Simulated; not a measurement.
## K2RbCoF6 (Fm-3m): converging the G0W0 gap

Wanted: a G0W0 gap for K2RbCoF6 (Fm-3m) that is converged in bands and cutoff, or an estimate of the limit.

Calculated with an electronic-structure code; G0W0 on PBE, plane waves, PAW; PAW set soft_1.

Report form: the programs' logs are mostly left out.

In doubt: one-shot GW on d or f shells is unsure (steps 2, 3, 4, 5, 6, 7), so the values of those runs are not to be relied on.

## Step 1: Set-up

It takes space group Fm-3m (No. 225, cubic). Conventional cell: a = 8.955 Å, b = 8.955 Å, c = 8.955 Å, α = 90.00°, β = 90.00°, γ = 90.00°. Nearest to K lie 12 F at 3.19 Å. Nearest to Rb lie 6 F at 2.61 Å. Co has 6 F at 1.87 Å nearest. Nearest to F lie 1 Co at 1.87 Å and 1 Rb at 2.61 Å and 4 K at 3.19 Å. Farther neighbours and most contacts between anions are not listed.

The cell and positions are those that the Materials Project relaxed with its own functionals (PBE, PBE+U or r2SCAN), kept fixed.

## Step 2: 161 empty bands, screening to 54 eV

Now the one-shot GW correction: screening in the RPA, then the self-energy of the levels asked for. This step takes PAW set soft_1 files.

The input, input.yaml:

```yaml
crystal:
  lattice:
    - [0.0, 4.4773684629, 4.4773684629]
    - [4.4773684629, 0.0, 4.4773684629]
    - [4.4773684629, 4.4773684629, 0.0]
  atoms:
    - { symbol: K, position: [0.75, 0.75, 0.75] }
    - { symbol: K, position: [0.25, 0.25, 0.25] }
    - { symbol: Rb, position: [0.5, 0.5, 0.5] }
    - { symbol: Co, position: [0.0, 0.0, 0.0] }
    - { symbol: F, position: [0.791258, 0.208742, 0.208742] }
    - { symbol: F, position: [0.208742, 0.208742, 0.791258] }
    - { symbol: F, position: [0.208742, 0.791258, 0.791258] }
    - { symbol: F, position: [0.208742, 0.791258, 0.208742] }
    - { symbol: F, position: [0.791258, 0.208742, 0.791258] }
    - { symbol: F, position: [0.791258, 0.791258, 0.208742] }
kpoints:
  mp_grid: { grid: [4, 4, 4] }
hamiltonian:
  xc: pbe
  pseudopotentials: { kind: paw, paw: { folder: soft_1 } }
scf:
  occupations: { method: fixed }
gw:
  n_empty_bands: 161
  ecut_chi: 54
  qp_bands: [v3, c3]
  qp_kpoints: band_edges
  screening: { model: contour_deformation }
```

Command:

```bash
$ dft run input.yaml --threads 2 --pin off --max-ram 92160MiB --backend cuda --events-out ev --progress --plain --runs-dir out --devices 1 --max-vram 13GiB
```

Elapsed: 11 s, on 1 × NVIDIA H100 80GB HBM3 (shared by 6 runs) with 2 threads of AMD EPYC 7R13 (Zen 3), shared host; peak memory 1.3 GiB.

Numbers from this step:

```
bands summed                                 : 204
RPA ε∞ on this mesh (eigenvalues)            : 2.168, 2.168, 2.168
plane waves in the screening matrix          : 169
q-points in the mesh                         : 64
G0W0 gap on the mesh                         : 6.071 eV
k of the valence top                         : 0, -0.5, -0.5
k of the conduction bottom                   : 0, -0.5, -0.5
starting gap on the mesh                     : 1.566 eV
Z at the valence top                         : 0.7209
Z at the conduction bottom                   : 0.7405
least direct G0W0 gap on the computed points : 6.071 eV
```

The gap on the mesh goes from 1.57 eV to 6.07 eV, a correction of +4.51 eV. The program marks an edge row as in doubt. Between the two edge states, bare exchange in place of the xc potential would open the gap by 17.75 eV, and correlation takes back 13.24 eV.

## Step 3: 457 empty bands, screening to 108 eV

Bands and screening cutoff are moved together, since each hides the error of the other.

Changes to input.yaml since step 2:

```diff
@@ -24,4 +24,4 @@
 gw:
-  n_empty_bands: 161
-  ecut_chi: 54
+  n_empty_bands: 457
+  ecut_chi: 108
   qp_bands: [v3, c3]
```

It took 23 s on 1 × NVIDIA H100 80GB HBM3 (shared by 6 runs) with 2 threads; peak memory 1.8 GiB; 25 s of CPU time.

Numbers from this step:

```yaml
bands_summed: 500
rpa_eps_infinity_on_this_mesh_eigenvalues: 2.169, 2.169, 2.169
plane_waves_in_the_screening_matrix: 459
q_points_in_the_mesh: 64
g0w0_gap_on_the_mesh: 5.201 eV
k_of_the_valence_top: 0, -0.5, -0.5
k_of_the_conduction_bottom: 0, -0.5, -0.5
starting_gap_on_the_mesh: 1.566 eV
z_at_the_valence_top: 0.7067
z_at_the_conduction_bottom: 0.7314
least_direct_g0w0_gap_on_the_computed_points: 5.201 eV
```

Against the run with 4×4×4 mesh, 161 empty bands, screening to 54 eV, PAW set soft_1 files, the gap moves by −0.87 eV.

## Step 4: 984 empty bands, screening to 180 eV

Changes to input.yaml since step 3:

```diff
@@ -24,4 +24,4 @@
 gw:
-  n_empty_bands: 457
-  ecut_chi: 108
+  n_empty_bands: 984
+  ecut_chi: 180.0
   qp_bands: [v3, c3]
```

Run time: 49 s. Hardware: 1 × NVIDIA H100 80GB HBM3 (shared by 6 runs) with 2 threads; peak memory 3.4 GiB.

Numbers from this step:

| Property | Result |
| --- | --- |
| bands summed | 1027 |
| RPA ε∞ on this mesh (eigenvalues) | 2.159, 2.159, 2.159 |
| plane waves in the screening matrix | 941 |
| G0W0 gap on the mesh | 4.960 eV |
| k of the valence top | 0, -0.5, -0.5 |
| k of the conduction bottom | 0, -0.5, -0.5 |
| starting gap on the mesh | 1.566 eV |
| least direct G0W0 gap on the computed points | 4.960 eV |

Against the run with 4×4×4 mesh, 457 empty bands, screening to 108 eV, PAW set soft_1 files, the gap moves by −0.24 eV.

## Step 5: Changing the k mesh: 2×2×2 mesh, 457 empty bands, screening to 108 eV, PAW set soft_1 files

A second mesh at equal bands and cutoff isolates the sampling error. Bands and cutoff differ from the step before, so it is read against an earlier run that matches them.

Changes to input.yaml since step 4:

```diff
@@ -17,3 +17,3 @@
 kpoints:
-  mp_grid: { grid: [4, 4, 4] }
+  mp_grid: { grid: [2, 2, 2] }
 hamiltonian:
@@ -24,4 +24,4 @@
 gw:
-  n_empty_bands: 984
-  ecut_chi: 180.0
+  n_empty_bands: 457
+  ecut_chi: 108
   qp_bands: [v3, c3]
```

Run time: 11 s. Hardware: 1 × NVIDIA H100 80GB HBM3 (shared by 6 runs) with 2 threads; peak memory 1.3 GiB.

Numbers from this step:

```yaml
bands_summed: 500
rpa_eps_infinity_on_this_mesh_eigenvalues: 2.187, 2.187, 2.187
plane_waves_in_the_screening_matrix: 459
g0w0_gap_on_the_mesh: 5.212 eV
k_of_the_valence_top: 0, -0.5, -0.5
k_of_the_conduction_bottom: 0, -0.5, -0.5
starting_gap_on_the_mesh: 1.566 eV
least_direct_g0w0_gap_on_the_computed_points: 5.212 eV
```

Against the run with 4×4×4 mesh, 457 empty bands, screening to 108 eV, PAW set soft_1 files, the gap moves by +0.010 eV.

## Step 6: Changing the frequency model: 4×4×4 mesh, 984 empty bands, screening to 180 eV, plasmon pole, PAW set soft_1 files

A plasmon pole stands in for the full frequency dependence of the screening; this run shows what that costs in accuracy. Bands and cutoff differ from the step before, so it is read against an earlier run that matches them.

Changes to input.yaml since step 5:

```diff
@@ -17,3 +17,3 @@
 kpoints:
-  mp_grid: { grid: [2, 2, 2] }
+  mp_grid: { grid: [4, 4, 4] }
 hamiltonian:
@@ -24,6 +24,6 @@
 gw:
-  n_empty_bands: 457
-  ecut_chi: 108
+  n_empty_bands: 984
+  ecut_chi: 180.0
   qp_bands: [v3, c3]
   qp_kpoints: band_edges
-  screening: { model: contour_deformation }
+  screening: { model: godby_needs }
```

Run time: 90 s. Hardware: 1 × NVIDIA H100 80GB HBM3 (shared by 6 runs) with 2 threads; peak memory 7.4 GiB; 2.4 min of CPU time.

Numbers from this step:

- bands summed: 1027
- plasmon-pole fit frequency: 25.70 eV
- RPA ε∞ on this mesh (eigenvalues): 2.159, 2.159, 2.159
- plane waves in the screening matrix: 941
- G0W0 gap on the mesh: 5.226 eV
- k of the valence top: 0, -0.5, -0.5
- k of the conduction bottom: 0, -0.5, -0.5
- starting gap on the mesh: 1.566 eV
- least direct G0W0 gap on the computed points: 5.226 eV

Against the run with 4×4×4 mesh, 984 empty bands, screening to 180 eV, PAW set soft_1 files, the gap moves by +0.27 eV.

## Step 7: Changing the files and raising the bands: 4×4×4 mesh, 1459 empty bands, screening to 234 eV, hard PAW files

Other atomic data (hard PAW) test the pseudisation: the cutoff goes from 420 to 1050 eV, with the same valence electrons. Bands and screening cutoff change too, so the step is no clean test of the files.

This step: G0W0 on PBE, plane waves, PAW.

Changes to input.yaml since step 6:

```diff
@@ -20,3 +20,3 @@
   xc: pbe
-  pseudopotentials: { kind: paw, paw: { folder: soft_1 } }
+  pseudopotentials: { kind: paw, source: dft }
 scf:
@@ -24,6 +24,6 @@
 gw:
-  n_empty_bands: 984
-  ecut_chi: 180.0
+  n_empty_bands: 1459
+  ecut_chi: 234.0
   qp_bands: [v3, c3]
   qp_kpoints: band_edges
-  screening: { model: godby_needs }
+  screening: { model: contour_deformation }
```

It took 3 min on 1 × NVIDIA H100 80GB HBM3 (shared by 6 runs) with 2 threads; peak memory 8.5 GiB; 4.9 min of CPU time.

This step gave:

| Quantity | Value |
| --- | --- |
| bands summed | 1502 |
| RPA ε∞ on this mesh (eigenvalues) | 2.154, 2.154, 2.154 |
| plane waves in the screening matrix | 1459 |
| G0W0 gap on the mesh | 4.889 eV |
| k of the valence top | 0, -0.5, -0.5 |
| k of the conduction bottom | 0, -0.5, -0.5 |
| starting gap on the mesh | 1.568 eV |
| least direct G0W0 gap on the computed points | 4.889 eV |

Against the run with 4×4×4 mesh, 984 empty bands, screening to 180 eV, PAW set soft_1 files, the gap moves by −0.07 eV.

## Step 8: Convergence and cost

Times are wall times on 1 × NVIDIA H100 80GB HBM3 (shared by 6 runs) with 2 threads of AMD EPYC 7R13 (Zen 3), shared host, good to a factor of about two.

```tsv
mesh	files	frequency	bands summed	cutoff (eV)	start (eV)	G0W0 (eV)	time	host memory (GiB)
4×4×4	PAW set soft_1	contour deformation	204	54	1.566	6.071	11 s	1.3
4×4×4	PAW set soft_1	contour deformation	500	108	1.566	5.201	23 s	1.8
4×4×4	PAW set soft_1	contour deformation	1027	180	1.566	4.960	49 s	3.4
2×2×2	PAW set soft_1	contour deformation	500	108	1.566	5.212	11 s	1.3
4×4×4	PAW set soft_1	plasmon pole	1027	180	1.566	5.226	90 s	7.4
4×4×4	hard PAW	contour deformation	1502	234	1.568	4.889	3 min	8.5
```

The parts of the quasiparticle energy at the two band edges (eV; QP = start + Σx + Σc − Vxc):

```tsv
run	edge	start	Σx	Σc	Vxc	Z	QP
204 bands	valence top	3.88	-42.24	7.70	-33.04	0.72	2.38
204 bands	conduction bottom	5.44	-23.39	-5.55	-31.94	0.74	8.45
500 bands	valence top	3.88	-42.24	8.10	-33.04	0.71	2.77
500 bands	conduction bottom	5.44	-23.39	-6.02	-31.94	0.73	7.98
1027 bands	valence top	3.88	-42.24	8.10	-33.04	0.69	2.77
1027 bands	conduction bottom	5.44	-23.39	-6.26	-31.94	0.72	7.73
```

## Step 9: Summary of results

```yaml
204_bands_54_ev: 6.071 eV
500_bands_108_ev: 5.201 eV
1027_bands_180_ev: 4.960 eV
mesh_and_start: 4×4×4, PBE
```

In words: From 204 to 1027 bands the gap moves by −1.11 eV while the time grows 4.3-fold. Σc changes by +0.40 eV at the valence top and −0.71 eV at the conduction bottom, so both edges matter. On the 2×2×2 mesh in place of 4×4×4 the gap differs by +0.01 eV, of which +0.0003 eV is already in the start. The plasmon-pole model gives +0.27 eV against contour deformation, 8 % of the correction, and saved no time in this program. With hard PAW files and 1502 bands the gap is 4.89 eV. The runs have no spin polarisation. For a closed low-spin shell that is the natural state; where a d or f shell is open it is a constraint, and the gap is then not the crystal's own. With d states at the gap, one-shot GW leans hard on its start. The many-body steps are scalar-relativistic: spin-orbit coupling is not in them.

[Paths, hosts, dates, memory and timing lines, banners, echoed tables and standing remarks are left out of the program output.]

[Logs are printed without paths, hosts, clocks, repeated set-up lines and the standing remarks that a program may print on its own settings, such as how far it seeks lower states.]

[Runs of the session that timed out or met a known fault of the program may be left out.]

[Cells called generated may have been cut or substituted from an entry of the Crystallography Open Database or the Materials Project.]

[Hosts, paths, dates, database ids (printed as entryN), source tags and the programs' standing remarks are cut or masked in the printed files.]
